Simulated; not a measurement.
## BeS: what the settings do to the optical spectrum

How far do the settings move the optical read-outs of BeS? The cell comes from an older database entry, whose edges can differ from later determinations, mostly by under a per cent.

Main program and level: unnamed code; DFT, PBE, plane-wave PAW, default files, scalar-relativistic, independent-particle optical response without local fields.

This is a report of a sequence of runs, with most program output left out.

The database entry behind the starting cell differs from later determinations by our own check (0.1 to 0.3 % short, probably kX units), so it need not match the best structure at ambient conditions.

## (1) The structure

The structure is cubic, space group F-43m (No. 216). Conventional cell: a = 4.850 Å, b = 4.850 Å, c = 4.850 Å, α = 90.00°, β = 90.00°, γ = 90.00°. Nearest to S lie 4 Be at 2.10 Å. Nearest to Be lie 4 S at 2.10 Å. Farther neighbours and most contacts between anions are not listed.

## (2) Spectrum

The spectrum is a sum over vertical transitions between filled and empty bands at the fixed density, so many empty bands are needed.

input.yaml

```yaml
crystal:
  lattice:
    - [0.0, 2.425, 2.425]
    - [2.425, 0.0, 2.425]
    - [2.425, 2.425, 0.0]
  atoms:
    - { symbol: S, position: [0.75, 0.75, 0.75] }
    - { symbol: Be, position: [0.0, 0.0, 0.0] }
kpoints:
  mp_grid: { grid: [8, 8, 8] }
scf:
  occupations: { method: fixed }
hamiltonian:
  xc: pbe
  pseudopotentials: { kind: paw }
output:
  optics:
    e_range: [0, 22]
    de: 0.05
    sigma: 0.15
    nscf_kmesh: { grid: [12, 12, 12] }
    bands: { spectra_wanted_up_to: 22 }
```

The run is started by

```sh
$ dft run input.yaml --threads 4 --pin off --max-ram 8192MiB --backend cpu --events-out ev --progress --plain --runs-dir out
```

It took 2.5 s on 4 threads of Intel Xeon 6975P-C (Granite Rapids), shared host; peak memory 0.47 GiB.

Read-outs, printed or worked out from the files:

| Quantity | Value |
| --- | --- |
| electronic dielectric constant ε∞, mean over x, y and z (by symmetry where fewer were run) | 5.724 |
| absorption onset, first axis (α over 10⁴ cm⁻¹, or the direct gap if that lies higher) | 5.652 eV |
| main peak of Im epsilon, first axis | 6.943 eV |
| least direct gap on the mesh | 5.652 eV |
| bands summed | 22 |
| spectra valid up to | 32.16 eV |
| program's estimate of the k-sum error in Im epsilon | 0.06 % |
| electrons in the f-sum | 6.921 |

The Im ε, any direction by photon energy; read off at these points:

```csv
photon energy (eV),"Im ε, any direction"
5,0
6,9.21
7,24.5
8,10.9
9,6.18
10,3.51
11,2.25
12,1.89
13,1.54
14,1.00
15,0.800
16,0.583
17,0.471
18,0.384
19,0.317
20,0.352
21,0.188
22,0.0918
```

The Im ε, any direction has its highest peak at 6.95 eV. 

## (3) Sum at the mesh points, 12×12×12

How good is the plain sum over mesh points?

input.yaml: that of step 2 with these lines changed.

```diff
@@ -21,2 +21,3 @@
     nscf_kmesh: { grid: [12, 12, 12] }
+    kdotp_interpolation: "off"
     bands: { spectra_wanted_up_to: 22 }
```

Wall time 1.1 s (4 threads); peak memory 0.31 GiB.

This step gave:

```
electronic dielectric constant ε∞, mean over x, y and z (by symmetry where fewer were run) : 5.725
electrons in the f-sum                                                                     : 6.922
```

The sum runs over mesh points 0.19 Å⁻¹ apart with no interpolation, so peaks are partly noise of the mesh and static values carry its error.

The Im ε has structure finer than the step of the table below, so its rows give means over 1 eV, whole bins alone (the curve runs from 0 to 22 eV). Peaks (eV: height): base run 7.0: 25.1; sum at the mesh points, 12×12×12 6.9: 24.8, 7.5: 19.4.

The runs together. The Im ε by photon energy; means over each step:

```csv
photon energy (eV),base run,"sum at the mesh points, 12×12×12"
4,0,0
5,0.0210,0.0212
6,8.47,8.45
7,19.2,19.0
8,11.4,11.8
9,6.29,5.89
10,3.56,3.89
11,2.41,2.11
12,1.92,2.16
13,1.52,1.50
14,1.01,0.878
15,0.771,0.882
16,0.584,0.466
17,0.473,0.552
18,0.380,0.333
19,0.331,0.342
20,0.314,0.313
21,0.181,0.196
```

ε∞ hardly moves (5.724 to 5.725) and the least direct gap stays at 5.65 eV, in 44 % of the base run's time.

## (4) Norm-conserving files

The geometry of step 2 again, with the potentials and the cutoff changed.

Another family of potentials for the same physics.

This step: DFT, PBE, plane waves, norm-conserving files, scalar-relativistic, independent-particle optical response without local fields.

input.yaml: that of step 3 with these lines changed.

```diff
@@ -14,3 +14,3 @@
   xc: pbe
-  pseudopotentials: { kind: paw }
+  pseudopotentials: { kind: nc }
 output:
@@ -21,3 +21,2 @@
     nscf_kmesh: { grid: [12, 12, 12] }
-    kdotp_interpolation: "off"
     bands: { spectra_wanted_up_to: 22 }
```

The cutoff isn't typed and follows the default for these files.

Elapsed: 7.6 s, on 4 threads; peak memory 0.84 GiB.

Read-outs, printed or worked out from the files:

- electronic dielectric constant ε∞, mean over x, y and z (by symmetry where fewer were run): 5.729
- absorption onset, first axis (α over 10⁴ cm⁻¹, or the direct gap if that lies higher): 5.663 eV
- main peak of Im epsilon, first axis: 6.950 eV
- least direct gap on the mesh: 5.663 eV
- bands summed: 23
- spectra valid up to: 32.17 eV
- electrons in the f-sum: 7.549

The runs together. Im ε against photon energy; read off at these points:

```csv
photon energy (eV),base run,norm-conserving files
5.0,0,0
5.5,0.379,0.329
6.0,9.21,9.08
6.5,16.3,16.1
7.0,24.5,24.6
7.5,14.1,14.1
8.0,10.9,11.0
8.5,8.51,8.57
9.0,6.18,6.22
9.5,4.61,4.64
10.0,3.51,3.53
10.5,2.70,2.72
11.0,2.25,2.25
11.5,2.29,2.31
12.0,1.89,1.91
12.5,1.72,1.73
13.0,1.54,1.56
13.5,1.20,1.21
14.0,1.00,1.02
14.5,0.855,0.867
15.0,0.800,0.812
15.5,0.641,0.651
16.0,0.583,0.593
16.5,0.526,0.536
17.0,0.471,0.480
17.5,0.425,0.435
18.0,0.384,0.394
18.5,0.319,0.327
19.0,0.317,0.323
19.5,0.365,0.375
20.0,0.352,0.363
20.5,0.176,0.184
21.0,0.188,0.195
21.5,0.159,0.167
22.0,0.0918,0.0964
```

ε∞ hardly moves (5.724 to 5.729), the least direct gap hardly moves (5.652 to 5.663 eV), the onset hardly moves (5.652 to 5.663 eV) and the main peak hardly moves (6.943 to 6.950 eV), at 3.0 times the base run's time.

## (5) All-electron LAPW

The same functional with all electrons and no frozen core.

This step: DFT, PBE, all-electron LAPW, scalar-relativistic, independent-particle optical response without local fields.

input.yaml: that of step 4 with these lines changed.

```diff
@@ -14,3 +14,3 @@
   xc: pbe
-  pseudopotentials: { kind: nc }
+  pseudopotentials: { kind: all_electron, lapw: {} }
 output:
```

It took 2.3 s on 4 threads; peak memory 0.3 GiB; 8 s of CPU time.

This step gave:

* electronic dielectric constant ε∞, mean over x, y and z (by symmetry where fewer were run): 5.721
* least direct gap on the mesh: 5.653 eV
* bands summed: 29
* spectra valid up to: 36.94 eV
* electrons in the f-sum: 8.823

The sum runs over mesh points 0.19 Å⁻¹ apart with no interpolation, so peaks are partly noise of the mesh and static values carry its error.

The Im ε has structure finer than the step of the table below, so its rows give means over 1 eV, whole bins alone (the curve runs from 0 to 22 eV). Peaks (eV: height): base run 7.0: 25.1; all-electron LAPW 6.9: 24.8, 7.5: 19.4.

The runs together. The Im ε by photon energy; means over each step:

```csv
photon energy (eV),base run,all-electron LAPW
4,0,0
5,0.0210,0.0206
6,8.47,8.43
7,19.2,19.0
8,11.4,11.9
9,6.29,5.88
10,3.56,3.90
11,2.41,2.11
12,1.92,2.17
13,1.52,1.50
14,1.01,0.878
15,0.771,0.883
16,0.584,0.466
17,0.473,0.552
18,0.380,0.333
19,0.331,0.343
20,0.314,0.313
21,0.181,0.196
```

ε∞ stays at 5.72 and the least direct gap stays at 5.65 eV, at about the same cost. This run lacks the estimate for the higher bands; the summed bands alone gave 5.72 in the other. Part of this change is the error of a sum at mesh points without interpolation, not the method.

## (6) The ladder

Times are for 4 threads of Intel Xeon 6975P-C (Granite Rapids), shared host. The series side by side:

```csv
no.,run,"electronic dielectric constant ε∞, mean over x, y and z (by symmetry where fewer were run)",least direct gap on the mesh (eV),time,memory (GiB)
1,spectrum,5.724,5.652,2.5 s,0.47
2,"sum at the mesh points, 12×12×12 (k not converged)",5.725,5.652,1.1 s,0.31
3,norm-conserving files,5.729,5.663,7.6 s,0.84
4,all-electron LAPW (k not converged),5.721,5.653,2.3 s,0.30
```

## (7) Summary of results

```yaml
electronic_dielectric_constant_eps_infinity_mean_over_x_y_and_z_by_symmetry_where_fewer_were_run_independent_particles: 5.72
absorption_onset_first_axis_alpha_over_1e4_cm_minus1_or_the_direct_gap_if_that_lies_higher: 5.65 eV
main_peak_of_im_epsilon_first_axis: 6.94 eV
```

What this shows: ε∞ changes by under 1 % in “all-electron LAPW”, “norm-conserving files” and “sum at the mesh points, 12×12×12”. Lines 0.15 eV wide carry a tail of absorption under the direct gap, past the threshold already at 5.44 eV. Excitons and phonon-assisted transitions are missing, and so are local fields; PBE gaps are as a rule too small, which pulls the onset down and ε∞ up. In the base run ε includes the program's bounded estimate of what the bands above those summed add.

[Logs are printed without paths, hosts, clocks, repeated set-up lines and the standing remarks that a program may print on its own settings, such as how far it seeks lower states.]

[Hosts, paths, dates, database ids (printed as entryN), source tags and the programs' standing remarks are cut or masked in the printed files.]
